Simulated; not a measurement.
# V_Li-Cl_F (+1) in a 54-atom cell of LiF (Fm-3m)

One charge state (+1) of a complex in LiF (Fm-3m), run in a cell of 54 host atoms with 1 site emptied and Cl put on another atom's site.

Main program and level: unnamed code; plane-wave PAW DFT, PBEsol; relaxation and single points of a defect supercell at fixed charge in a uniform background.

### 1. Set-up

The cell holds 53 atoms: 26 Li, 26 F and 1 Cl. Cell: a = 8.499 Å, b = 8.499 Å, c = 8.499 Å, α = 60.0°, β = 60.0°, γ = 60.0°. It derives from LiF (space group Fm-3m). Nearest the centre at fractional (0.583, 0.583, 0.417): Cl28 at 1.00 Å, Li33 at 2.24 Å, Li45 at 2.24 Å, F32 at 2.24 Å, F44 at 2.24 Å, Li35 at 2.24 Å, Li47 at 2.24 Å, F46 at 2.24 Å. The cell carries charge +1.

Structure file:

```xyz
53
Lattice="0.0000 6.0099 6.0099 6.0099 0.0000 6.0099 6.0099 6.0099 0.0000" Properties=species:S:1:pos:R:3 pbc="T T T"
Li    0.0000    0.0000    0.0000
F     2.0033    2.0033    2.0033
Li    2.0033    2.0033    0.0000
F     4.0066    4.0066    2.0033
Li    4.0066    4.0066    0.0000
F     6.0099    6.0099    2.0033
Li    2.0033    0.0000    2.0033
F     4.0066    2.0033    4.0066
Li    4.0066    2.0033    2.0033
F     6.0099    4.0066    4.0066
Li    6.0099    4.0066    2.0033
F     8.0132    6.0099    4.0066
Li    4.0066    0.0000    4.0066
F     6.0099    2.0033    6.0099
Li    6.0099    2.0033    4.0066
F     8.0132    4.0066    6.0099
Li    8.0132    4.0066    4.0066
F    10.0165    6.0099    6.0099
Li    0.0000    2.0033    2.0033
F     2.0033    4.0066    4.0066
Li    2.0033    4.0066    2.0033
F     4.0066    6.0099    4.0066
Li    4.0066    6.0099    2.0033
F     6.0099    8.0132    4.0066
Li    2.0033    2.0033    4.0066
F     4.0066    4.0066    6.0099
Li    4.0066    4.0066    4.0066
Cl    6.0099    6.0099    6.0099
Li    6.0099    6.0099    4.0066
F     8.0132    8.0132    6.0099
Li    4.0066    2.0033    6.0099
F     6.0099    4.0066    8.0132
Li    6.0099    4.0066    6.0099
F     8.0132    6.0099    8.0132
Li    8.0132    6.0099    6.0099
F    10.0165    8.0132    8.0132
Li    0.0000    4.0066    4.0066
F     2.0033    6.0099    6.0099
Li    2.0033    6.0099    4.0066
F     4.0066    8.0132    6.0099
Li    4.0066    8.0132    4.0066
F     6.0099   10.0165    6.0099
Li    2.0033    4.0066    6.0099
F     4.0066    6.0099    8.0132
Li    4.0066    6.0099    6.0099
F     6.0099    8.0132    8.0132
Li    6.0099    8.0132    6.0099
F     8.0132   10.0165    8.0132
Li    4.0066    4.0066    8.0132
F     6.0099    6.0099   10.0165
F     8.0132    8.0132   10.0165
Li    8.0132    8.0132    8.0132
F    10.0165   10.0165   10.0165
```

Screening for the image-charge correction: ε∞ = 2.09, ε0 = 9.46, from a response run on this crystal (DFPT, PBEsol) at that run's own cell.

The cell's shortest repeat is 8.5 Å.

The run is spin-polarised, with the moment locked to 2 μB.

### 2. Geometry, PBEsol

Random displacements of about 0.05 Å break the site symmetry at the start, so that the relaxation can reach a distorted minimum if there is one. Forces are taken at one point at (¼, ¼, ¼). The cell holds 1 electron fewer than the neutral one, with a uniform background that keeps it neutral on the whole. The moment is locked at 2 μB to get this spin state; other moments, where tried, are runs of their own.

qp1_M2.relax/input.yaml reads:

```yaml
crystal:
  lattice:
    - [0.0, 2.00329385, 2.00329385]
    - [2.00329385, 0.0, 2.00329385]
    - [2.00329385, 2.00329385, 0.0]
  atoms:
    - { symbol: Li, position: [0.0, 0.0, 0.0] }
    - { symbol: F, position: [0.5, 0.5, 0.5] }
  supercell: [3, 3, 3]
  defects: [{ vacancy: 50 }, { substitution: { at: 27, symbol: Cl } }]
total_charge: 1
basis:
  ecutwfc: 420
  xc_grid: 2
hamiltonian:
  xc: pbesol
  pseudopotentials: { kind: paw, paw: { folder: soft_1 }, xc_functional: pbe }
kpoints:
  mp_grid: { grid: [1, 1, 1], shift: [0.25, 0.25, 0.25] }
magnetization:
  spin_polarized: true
  initial_magnetization: 2
  spin_locking: { lock_magnetization: hard }
scf:
  occupations: { method: fixed }
  max_iter: 60
output:
  forces: true
  charged_corrections:
    epsilon: 2.09
    static_epsilon: 9.46
    defect_position: [0.583333, 0.583333, 0.416667]
relax:
  f_tol: 0.02
  max_steps: 80
  random_displacement: { amplitude: 0.05, seed: 462 }
checkpoint:
  write: "../qp1_M2.relax.run"
  compress: false
  write_wavefunctions: true
  write_every: 100000
```

Command:

```sh
dft run input.yaml --threads 4 --pin off --max-ram 7536MiB --backend cpu --events-out ev --progress --plain --runs-dir out
```

Numbers of over 12 decimals in the logs are rounded to 6 here.

Log:

```text
[... repeated set-up lines and file paths are left out, and long positions are rounded to six places ...]
Engine: dft, aarch64-unknown-linux-gnu
Pseudopotentials: kind: paw
Pseudopotential: Li, paw, valence charge 3, recommended cutoff 420 eV (normal), soft_1/Li.paw
Pseudopotential: F, paw, valence charge 7, recommended cutoff 420 eV (normal), soft_1/F.paw
Pseudopotential: Cl, paw, valence charge 7, recommended cutoff 420 eV (normal), soft_1/Cl.paw
Functional definition: PBEsol
  exchange = pbesol_x
  correlation = pbesol_c
Crystal: 53 atoms, lattice volume = 434.138 Å³
Basis set: ecut = 420 eV, 8441 PW (Γ), exchange–correlation on 120×120×120 points (8 copies of the dense FFT grid, shifted against one another)
Bands: 187, of which v1, the nominal top of the filled ones, is band 133 counted from 1 (132 counted from 0)
Symmetry: 1 space group operations
k-points: 1
Non-local potential: Li, projectors of the file, l = 0: 3, l = 1: 2, l = 2: 1
Non-local potential: F, projectors of the file, l = 0: 2, l = 1: 2, l = 2: 1
Non-local potential: Cl, projectors of the file, l = 0: 2, l = 1: 2, l = 2: 1
PAW form: soft (Blöchl's): semilocal exchange-correlation on the pseudo side does not see the compensation charge
PAW frozen core: F, regenerated for the run's functional, and the local potential with it (the file was generated under x = pbe(κ = 0.804, μ = 0.219515), c = pbe(β = 0.066725))
PAW frozen core: Cl, regenerated for the run's functional, and the local potential with it (the file was generated under x = pbe(κ = 0.804, μ = 0.219515), c = pbe(β = 0.066725))
PAW one-centre angular grid: Li, 110 points (default); XC on 64 Gauss nodes
PAW one-centre angular grid: F, 110 points (default); XC on 64 Gauss nodes
PAW one-centre angular grid: Cl, 110 points (default); XC on 64 Gauss nodes
Initial density: superposition of atomic densities (chi_scale 0.1, normalization cell, long waves kept (reshape's long-wave potential 0.16 eV rms))
Starting moments: Σ|m| = 2 μB on 53 of 53 sites
Initial wavefunctions: pseudopotential atomic-orbital guess
Functional: x = pbesol(κ = 0.804, μ = 0.123457), c = pbesol(β = 0.046)
SCF iter   1: F=—  HF=-27227.762195 eV  |F-HF|=—  |Δ(HF+E_count)|=         —  Δρ=5.75e-2 (↑2.78e-2 ↓5.75e-2)  dr2=2.47e1  dr2_m=2.03e0  M=2.000 μB ∫|m|=2.067 μB  β_m=0.30  ethr=3.10e-3  ⟨swp⟩=5.0  Hψ=1173  notcnv=0  defer=98
preconditioner: auto → Resta (q_TF=auto, 2.514 Å⁻¹)  ε∞=2.8  [insulator: Δε(μ)=0.052 eV  Ē_g=19.195 eV  n_scr=112 (ndim 8)  ℏωp=26.1 eV  f_vac=0.000  ε∞_Penn≈2.8]
spin=Collinear: Resta preconditioning applied to the charge; magnetization (m = ρ↑ − ρ↓) channel mixes plain (no charge-response kernel on spin).
SCF iter   2: F=—  HF=-27227.006423 eV  |F-HF|=—  |Δ(HF+E_count)|=   7.56e-1  Δρ=4.80e-2 (↑2.17e-2 ↓4.80e-2)  dr2=1.44e1  dr2_m=1.58e0  M=2.000 μB ∫|m|=2.090 μB  β_m=0.33  ethr=3.10e-3  ⟨swp⟩=2.5  Hψ=615  notcnv=0  defer=99
SCF iter   3: F=—  HF=-27227.264422 eV  |F-HF|=—  |Δ(HF+E_count)|=   2.58e-1  Δρ=3.39e-2 (↑1.68e-2 ↓3.39e-2)  dr2=7.53e0  dr2_m=6.75e-1  M=2.000 μB ∫|m|=2.085 μB  β_m=0.32  ethr=3.10e-3  ⟨swp⟩=2.0  Hψ=612  notcnv=0  defer=100
SCF iter   4: F=—  HF=-27227.447137 eV  |F-HF|=—  |Δ(HF+E_count)|=   1.83e-1  Δρ=2.60e-2 (↑9.34e-3 ↓2.60e-2)  dr2=4.33e0  dr2_m=5.44e-1  M=2.000 μB ∫|m|=2.135 μB  β_m=0.55  ethr=2.83e-3  ⟨swp⟩=2.0  Hψ=288  notcnv=0  defer=102
SCF iter   5: F=—  HF=-27228.533538 eV  |F-HF|=—  |Δ(HF+E_count)|=    1.09e0  Δρ=4.65e-2 (↑9.10e-3 ↓4.65e-2)  dr2=1.42e1  dr2_m=1.70e0  M=2.000 μB ∫|m|=2.189 μB  β_m=0.41  ethr=1.63e-3  ⟨swp⟩=2.5  Hψ=563  notcnv=0  defer=102  recentre
SCF iter   6: F=—  HF=-27227.671656 eV  |F-HF|=—  |Δ(HF+E_count)|=   8.62e-1  Δρ=3.36e-2 (↑5.78e-3 ↓3.36e-2)  dr2=6.21e0  dr2_m=9.46e-1  M=2.000 μB ∫|m|=2.149 μB  β_m=0.27  ethr=1.63e-3  ⟨swp⟩=2.5  Hψ=612  notcnv=0  defer=103
SCF iter   7: F=—  HF=-27227.329818 eV  |F-HF|=—  |Δ(HF+E_count)|=   3.42e-1  Δρ=1.89e-2 (↑2.25e-3 ↓1.89e-2)  dr2=1.80e0  dr2_m=3.37e-1  M=2.000 μB ∫|m|=2.136 μB  β_m=0.26  ethr=1.63e-3  ⟨swp⟩=2.0  Hψ=338  notcnv=0  defer=104
SCF iter   8: F=—  HF=-27227.251595 eV  |F-HF|=—  |Δ(HF+E_count)|=   7.82e-2  Δρ=1.30e-2 (↑1.83e-3 ↓1.30e-2)  dr2=8.82e-1  dr2_m=1.65e-1  M=2.000 μB ∫|m|=2.116 μB  β_m=0.26  ethr=6.77e-4  ⟨swp⟩=1.5  Hψ=283  notcnv=0  defer=95
SCF iter   9: F=—  HF=-27227.212041 eV  |F-HF|=—  |Δ(HF+E_count)|=   3.96e-2  Δρ=1.47e-2 (↑1.80e-3 ↓1.47e-2)  dr2=9.06e-1  dr2_m=2.18e-1  M=2.000 μB ∫|m|=2.124 μB  β_m=0.42  ethr=3.32e-4  ⟨swp⟩=2.0  Hψ=285  notcnv=0  defer=100
SCF iter  10: F=—  HF=-27227.252431 eV  |F-HF|=—  |Δ(HF+E_count)|=   4.04e-2  Δρ=1.27e-2 (↑1.61e-3 ↓1.27e-2)  dr2=7.39e-1  dr2_m=1.48e-1  M=2.000 μB ∫|m|=2.130 μB  β_m=0.33  ethr=3.32e-4  ⟨swp⟩=2.0  Hψ=285  notcnv=0  defer=102
SCF iter  11: F=—  HF=-27227.227882 eV  |F-HF|=—  |Δ(HF+E_count)|=   2.45e-2  Δρ=1.05e-2 (↑9.88e-4 ↓1.05e-2)  dr2=5.20e-1  dr2_m=1.08e-1  M=2.000 μB ∫|m|=2.128 μB  β_m=0.44  ethr=2.78e-4  ⟨swp⟩=1.0  Hψ=390  notcnv=0  defer=92
SCF iter  12: F=—  HF=-27227.205841 eV  |F-HF|=—  |Δ(HF+E_count)|=   2.20e-2  Δρ=4.36e-3 (↑5.62e-4 ↓4.36e-3)  dr2=9.31e-2  dr2_m=1.84e-2  M=2.000 μB ∫|m|=2.107 μB  β_m=0.39  ethr=1.95e-4  ⟨swp⟩=1.5  Hψ=284  notcnv=0  defer=93
SCF iter  13: F=—  HF=-27227.210133 eV  |F-HF|=—  |Δ(HF+E_count)|=   4.29e-3  Δρ=7.38e-3 (↑3.25e-4 ↓7.38e-3)  dr2=1.59e-1  dr2_m=5.41e-2  M=2.000 μB ∫|m|=2.119 μB  β_m=0.35  ethr=3.50e-5  ⟨swp⟩=2.0  Hψ=285  notcnv=0  defer=104
SCF iter  14: F=—  HF=-27227.208964 eV  |F-HF|=—  |Δ(HF+E_count)|=   1.17e-3  Δρ=5.44e-3 (↑3.86e-4 ↓5.44e-3)  dr2=1.11e-1  dr2_m=2.93e-2  M=2.000 μB ∫|m|=2.118 μB  β_m=0.26  ethr=3.50e-5  ⟨swp⟩=2.0  Hψ=285  notcnv=0  defer=100
SCF iter  15: F=—  HF=-27227.209704 eV  |F-HF|=—  |Δ(HF+E_count)|=   7.41e-4  Δρ=1.01e-2 (↑2.22e-4 ↓1.01e-2)  dr2=4.20e-1  dr2_m=9.99e-2  M=2.000 μB ∫|m|=2.126 μB  β_m=0.28  ethr=3.50e-5  ⟨swp⟩=1.5  Hψ=284  notcnv=0  defer=93  recentre
SCF iter  16: F=—  HF=-27227.209357 eV  |F-HF|=—  |Δ(HF+E_count)|=   3.47e-4  Δρ=8.24e-3 (↑1.96e-4 ↓8.24e-3)  dr2=2.97e-1  dr2_m=6.72e-2  M=2.000 μB ∫|m|=2.123 μB  β_m=0.19  ethr=3.50e-5  ⟨swp⟩=1.5  Hψ=284  notcnv=0  defer=92
SCF iter  17: F=—  HF=-27227.206968 eV  |F-HF|=—  |Δ(HF+E_count)|=   2.39e-3  Δρ=5.84e-3 (↑1.19e-4 ↓5.84e-3)  dr2=1.38e-1  dr2_m=3.40e-2  M=2.000 μB ∫|m|=2.116 μB  β_m=0.59  ethr=3.50e-5  ⟨swp⟩=1.0  Hψ=282  notcnv=0  defer=92
SCF iter  18: F=—  HF=-27227.206913 eV  |F-HF|=—  |Δ(HF+E_count)|=   5.49e-5  Δρ=6.32e-3 (↑1.11e-4 ↓6.32e-3)  dr2=1.65e-1  dr2_m=3.99e-2  M=2.000 μB ∫|m|=2.117 μB  β_m=0.38  ethr=3.50e-5  ⟨swp⟩=1.0  Hψ=282  notcnv=0  defer=92
[...]
relax step   7: F+E_penalty+E_count = -27230.03384476 eV  Δ(F+E_penalty+E_count) = -1.730e-1 eV  max|allowed force component| = 5.858e-1 eV/Å  Δτ_max = 0.1935 Å  (7 SCF iters, dr2 threshold 1.00e-4 eV, accepted)
relax step   8: F+E_penalty+E_count = -27230.15777662 eV  Δ(F+E_penalty+E_count) = -1.239e-1 eV  max|allowed force component| = 3.166e-1 eV/Å  Δτ_max = 0.1961 Å  (6 SCF iters, dr2 threshold 1.00e-4 eV, accepted)
relax step   9: F+E_penalty+E_count = -27230.23813021 eV  Δ(F+E_penalty+E_count) = -8.035e-2 eV  max|allowed force component| = 1.550e-1 eV/Å  Δτ_max = 0.1931 Å  (7 SCF iters, dr2 threshold 2.93e-5 eV, accepted)
relax step  10: F+E_penalty+E_count = -27230.28011872 eV  Δ(F+E_penalty+E_count) = -4.199e-2 eV  max|allowed force component| = 6.563e-2 eV/Å  Δτ_max = 0.0709 Å  (7 SCF iters, dr2 threshold 5.76e-6 eV, accepted)
relax step  11: F+E_penalty+E_count = -27230.28413777 eV  Δ(F+E_penalty+E_count) = -4.019e-3 eV  max|allowed force component| = 2.023e-2 eV/Å  Δτ_max = 0.0167 Å  (7 SCF iters, dr2 threshold 7.72e-7 eV, accepted)
SCF iter   1: F=—  HF=-27230.283593 eV  |F-HF|=—  |Δ(HF+E_count)|=         —  Δρ=4.34e-4 (↑2.58e-4 ↓4.34e-4)  dr2=7.91e-4  dr2_m=1.36e-4  M=2.000 μB ∫|m|=2.096 μB  β_m=0.30  ethr=1.98e-6  ⟨swp⟩=4.5  Hψ=648  notcnv=0  defer=104
SCF iter   2: F=—  HF=-27230.283690 eV  |F-HF|=—  |Δ(HF+E_count)|=   9.66e-5  Δρ=2.64e-4 (↑1.86e-4 ↓2.64e-4)  dr2=2.82e-4  dr2_m=4.89e-5  M=2.000 μB ∫|m|=2.096 μB  β_m=0.47  ethr=2.97e-7  ⟨swp⟩=1.5  Hψ=391  notcnv=0  defer=104
SCF iter   3: F=—  HF=-27230.283827 eV  |F-HF|=—  |Δ(HF+E_count)|=   1.37e-4  Δρ=1.28e-4 (↑7.36e-5 ↓1.28e-4)  dr2=8.87e-5  dr2_m=1.20e-5  M=2.000 μB ∫|m|=2.096 μB  β_m=0.49  ethr=1.06e-7  ⟨swp⟩=2.0  Hψ=478  notcnv=0  defer=98
SCF iter   4: F=—  HF=-27230.284418 eV  |F-HF|=—  |Δ(HF+E_count)|=   5.91e-4  Δρ=2.08e-5 (↑1.52e-5 ↓2.08e-5)  dr2=3.01e-6  dr2_m=3.19e-7  M=2.000 μB ∫|m|=2.096 μB  β_m=0.60  ethr=3.34e-8  ⟨swp⟩=2.0  Hψ=480  notcnv=0  defer=98
SCF iter   5: F=—  HF=-27230.284418 eV  |F-HF|=—  |Δ(HF+E_count)|=   3.04e-7  Δρ=8.76e-6 (↑7.10e-6 ↓8.76e-6)  dr2=5.19e-7  dr2_m=3.69e-8  M=2.000 μB ∫|m|=2.096 μB  β_m=0.62  ethr=1.13e-9  ⟨swp⟩=2.0  Hψ=465  notcnv=0  defer=98
iter 6 did not close the SCF: its close was put off for a magnetic moment that had not settled (scf_convergence_deferred on its scf_iter line)
SCF iter   6: F=-27230.284418 eV  HF=-27230.284418 eV  |F-HF|=2.29e-8  |Δ(HF+E_count)|=   1.25e-7  Δρ=2.29e-6 (↑2.04e-6 ↓2.29e-6)  dr2=4.64e-8  dr2_m=2.95e-9  M=2.000 μB ∫|m|=2.096 μB  β_m=0.77  ethr=3.76e-11  ⟨swp⟩=4.0  Hψ=1064  notcnv=0
SCF iter   7: F=-27230.284418 eV  HF=-27230.284418 eV  |F-HF|=1.71e-8  |Δ(HF+E_count)|=   3.82e-8  Δρ=1.74e-6 (↑1.18e-6 ↓1.74e-6)  dr2=2.30e-8  dr2_m=7.53e-10  M=2.000 μB ∫|m|=2.096 μB  ethr=1.74e-11  ⟨swp⟩=2.0  Hψ=990  notcnv=0
SCF 12 converged in 7 iterations: F = -27230.284418 eV  dr2 = 2.30e-8
relax step  12: F+E_penalty+E_count = -27230.28441795 eV  Δ(F+E_penalty+E_count) = -2.802e-4 eV  max|allowed force component| = 1.283e-2 eV/Å  Δτ_max = 0.0078 Å  (7 SCF iters, accepted)
NSCF: frozen V_eff on 1 k-points
the band table was solved once a step of the walk had ended and its energy, with any forces and stress, was formed, with the checks that follow a solve (1881 applications of the Hamiltonian). They found nothing against the state; [...]
SCF converged after 7 iterations
Stability checked in part: among states of this total moment the steps that led to this state did not find it unstable. No probe was made; neither looks for a lower state of another moment (fixed_total_moment; see scf.lower_state_search)
Magnetization: 2.0000 μB (134.0000 up, 132.0000 down)
Absolute magnetization: 2.0961 μB (∫|ρ↑−ρ↓|, with the PAW one-centre terms)
Spin contamination: 0.0029 ħ² per cell (⟨S²⟩ above its minimum at these occupations)
Per-site moments (μB) at R_I (Å): [(-2.8871354256985307e-5, 0.774869), (0.00271553, 0.812553), (-1.5324732318467065e-5, 0.821923), [... 50 left out ...]
Free energy (F): -27230.284418 eV
Harris-Foulkes:  -27230.284418 eV  (|F-HF|=1.71e-8)
Internal energy: -27230.284418 eV  (E = F + TS)
E sigma→0 (E₀):  -27230.284418 eV
Fermi energy:    1.923503 (↑ 1.923503, ↓ 1.828709) eV
--- Per-component energies (eV) ---
  E_band       = -3009.958655
  E_kinetic    = 5750.679472
  E_local      = -17265.035336  (includes V_loc(G=0)·N_el)
  E_nonlocal   = 1803.883785
  E_hartree    = 6006.627484
  E_xc         = -2329.762853
  E_vxc        = -2988.216674  (∫ρ·V_xc dr)
  E_paw        = -6383.118882  (= ΣΔE_a)
  E_vpaw       = -2324.546500  (= ΣTr[D̂ρ^β])
  E_aug_tail   = 0.025466  (compensation charges beyond the density's cutoff)
  E_ewald      = -14814.765496
  E_core_change = 1.181941  (= ΣΔE_core)
  E_smearing   = -0.000000  (= −TS)
  E_closure    = -0.000000  (closes the sum)
  E_deformation_potential = 15.703928  (in the stress; not in F)
  Σ components = -27230.284418   (vs F -27230.284418, Δ=0.00e0)
--- Forces (eV/Å), atoms counted from 1 ---
  atom   1  Li    -0.00223001    -0.00256306     0.00807310
  atom   2  F     -0.00133012    -0.00026689     0.00136142
  [... 23 atoms left out ...]
  atom  26  F     -0.00089695    -0.00051567     0.00277320
  [... 1 atom left out ...]
  atom  28  Cl     0.00597856     0.00538577     0.00483310
  [... 3 atoms left out ...]
  atom  32  F     -0.00167944     0.00418236     0.00172650
  atom  33  Li     0.00528453    -0.00080990    -0.00519755
  atom  34  F      0.00000408     0.00410981     0.00199793
  atom  35  Li     0.00230601    -0.00352828     0.00027198
  [... 8 atoms left out ...]
  atom  44  F     -0.00950718    -0.00191633     0.00535897
  atom  45  Li     0.00182357     0.00529965    -0.00179757
  atom  46  F      0.00453909    -0.01282769    -0.00143552
  atom  47  Li    -0.00373036     0.00509908    -0.00336656
  [... 6 atoms left out ...]
  max |Σ_I F_I| component: 2.19e-5 eV/Å
--- Charged-cell corrections in eV (Makov–Payne, q = +1.000 e, ε = 9.460) ---
  F (periodic)     = -27230.284418  (uncorrected; the corrections below are reported, never added to it)
  E_corr1          = +0.290309  (monopole, q²α_M/2εL)
  F Makov-Payne    = -27229.994109  (F + E_corr1; no measured alignment; for a localised charge, not one spread in a band: unchecked)
  no potential alignment in this run, which stands beside a crystal: run the host's input off dft write-host-input, and read the two finished runs by dft place-levels (neither reads a slab, a wire or a sheet, whose cell leaves a vacuum)
--- Band table (eV) ---
  k-point 0 ↑: bands = ["-39.0779", "-39.0702", "-39.0697", "-39.0647", [... 179 left out ...] "18.3961", "18.4635", "18.6019", "18.6976"]
  k-point 0 ↓: bands = ["-39.0786", "-39.0711", "-39.0704", "-39.0656", [... 179 left out ...] "18.4270", "18.5203", "18.6433", "18.7351"]
--- Relaxed structure (12 steps of the walk, 12 accepted, 0 SCFs on fresh bases) ---
  F+E_penalty+E_count = -27230.28441795 eV   max|allowed force component| = 1.283e-2 eV/Å
  atoms:
    - { symbol: Li, position: [-0.004011, -0.003904, 0.004320] }
    - { symbol: F, position: [0.164762, 0.164964, 0.167382] }
    [... 23 atoms left out ...]
    - { symbol: F, position: [0.499239, 0.499371, 0.172311] }
    [... 1 atom left out ...]
    - { symbol: Cl, position: [0.610527, 0.610629, 0.389184] }
    [... 3 atoms left out ...]
    - { symbol: F, position: [0.482925, 0.844692, 0.154801] }
    - { symbol: Li, position: [0.309269, 0.678067, 0.321666] }
    - { symbol: F, position: [0.482581, 0.845292, 0.518074] }
    - { symbol: Li, position: [0.309433, 0.678637, 0.691051] }
    [... 8 atoms left out ...]
    - { symbol: F, position: [0.844353, 0.483106, 0.155041] }
    - { symbol: Li, position: [0.677899, 0.309247, 0.321732] }
    - { symbol: F, position: [0.845427, 0.482619, 0.518134] }
    - { symbol: Li, position: [0.678594, 0.309664, 0.690934] }
    [... 6 atoms left out ...]
```

The job ended after 86 s (4 threads of Arm Neoverse V2, shared host; peak memory 1.2 GiB; 5.5 min of CPU time).

Step by step:

```tsv
step	energy less that of the first step (eV)	largest force component (eV/Å)
1	0.0000	3.5060
2	-1.0492	2.4647
3	-2.1744	1.0588
4	-2.3514	0.4701
5	-2.5214	0.2535
6	-2.6540	0.6030
7	-2.8270	0.5858
8	-2.9510	0.3166
9	-3.0313	0.1550
10	-3.0733	0.0656
11	-3.0773	0.0202
12	-3.0776	0.0128
```

The atoms that moved most (Å, from the sites as typed, ahead of the random displacement, the mean shift of all atoms taken out):

```tsv
atom	dx	dy	dz	length
Cl28	-0.003	-0.003	1.327	1.327
Li45	-0.216	-0.003	-0.079	0.230
Li33	-0.003	-0.216	-0.078	0.230
Li35	0.217	0.002	-0.074	0.229
Li47	0.002	0.216	-0.073	0.228
F46	0.003	0.180	-0.034	0.184
F34	0.179	0.003	-0.035	0.182
F32	-0.005	-0.175	-0.036	0.179
```

The largest force component ends at 0.0128 eV/Å, within the tolerance of 0.02 eV/Å. The energy fell by 3.08 eV, counted from the randomly displaced start.

The atoms nearest to the centre after the run:

```tsv
atom	distance (Å)
Cl28	0.327
F44	2.380
F32	2.382
F34	2.389
F46	2.391
Li33	2.466
Li47	2.466
Li45	2.466
Li35	2.467
```

[end of part 1 of 2]

[Logs are printed without paths, hosts, clocks, repeated set-up lines and the standing remarks that a program may print on its own settings, such as how far it seeks lower states.]

[Hosts, paths, dates, database ids (printed as entryN), source tags and the programs' standing remarks are cut or masked in the printed files.]

[A defect's name tells the site on which it was built; relaxed atoms can leave that site.]

[For some hosts the program warned that the k-mesh of the response run may be too coarse for force constants and the static dielectric constant; such warnings are not shown here.]
